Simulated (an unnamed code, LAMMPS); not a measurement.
## Ionic liquid BMIM+ Cl- with water at 300 K (235 atoms): a reference run and its variants

Density of this cell: 1.06 g/cm³. The cell holds 235 atoms: 64 C, 16 N, 138 H, 9 O and 8 Cl. Its edges and angles: a = 13.477 Å, b = 13.477 Å, c = 13.477 Å, α = 90.0°, β = 90.0°, γ = 90.0°. 8 BMIM+, 8 Cl-, 9 H2O placed at random, at 1.06 g/cm³; overlaps pushed apart, then 10 ps at 700 K with Joung-Cheatham ions (J. Phys. Chem. B 112, 9020 (2008)); MMFF94 bonds, angles, torsions, charges and radii (Halgren, J. Comput. Chem. 17, 490 (1996)) in harmonic and 12-6 forms; SPC/E water (Berendsen, Grigera and Straatsma, J. Phys. Chem. 91, 6269 (1987)); charges of ions scaled by 0.8. Snapshot after 30 ps at 300 K and fixed volume.

Geometry: as built.

Reference run: Kohn-Sham DFT, PBE+D3(BJ), PAW (set soft_2), plane waves (unnamed code), cutoff 420 eV, Γ point, fixed occupations.

| Item | Value |
| --- | --- |
| r.m.s. force component | 0.8951 eV/Å |
| pressure | 1.666 GPa |
| gap (highest filled to lowest empty level) | 2.072 eV |
| SCF cycles | 10 |
| time | 54 s on 4 threads of Arm Neoverse V2, shared host |

Variants, in no order:
A. charge -1 (smearing 0.025 eV, spin polarised)
B. rPW86 exchange with PBE correlation+rVV10
C. support functions low
D. k-mesh 2×2×2

Q: Order the variants from the smallest to the largest r.m.s. change of the forces.

D, C, B, A.

```tsv
variant	Δ force, r.m.s. (meV/Å)	share of r.m.s. force (%)
D. k-mesh 2×2×2	0.51	0.057
C. support functions low	6.95	0.777
B. rPW86 exchange with PBE correlation+rVV10	62.2	6.95
A. charge -1 (smearing 0.025 eV, spin polarised)	106	11.8
```

[Logs are printed without paths, hosts, clocks, repeated set-up lines and the standing remarks that a program may print on its own settings, such as how far it seeks lower states.]

[Hosts, paths, dates, database ids (printed as entryN), source tags and the programs' standing remarks are cut or masked in the printed files.]

[The MMFF94 radii named for the starting cell were scaled by 0.96; in molecules described by MMFF94, hydrogen bound to N, O or S took a small fixed 12-6 site in their place.]
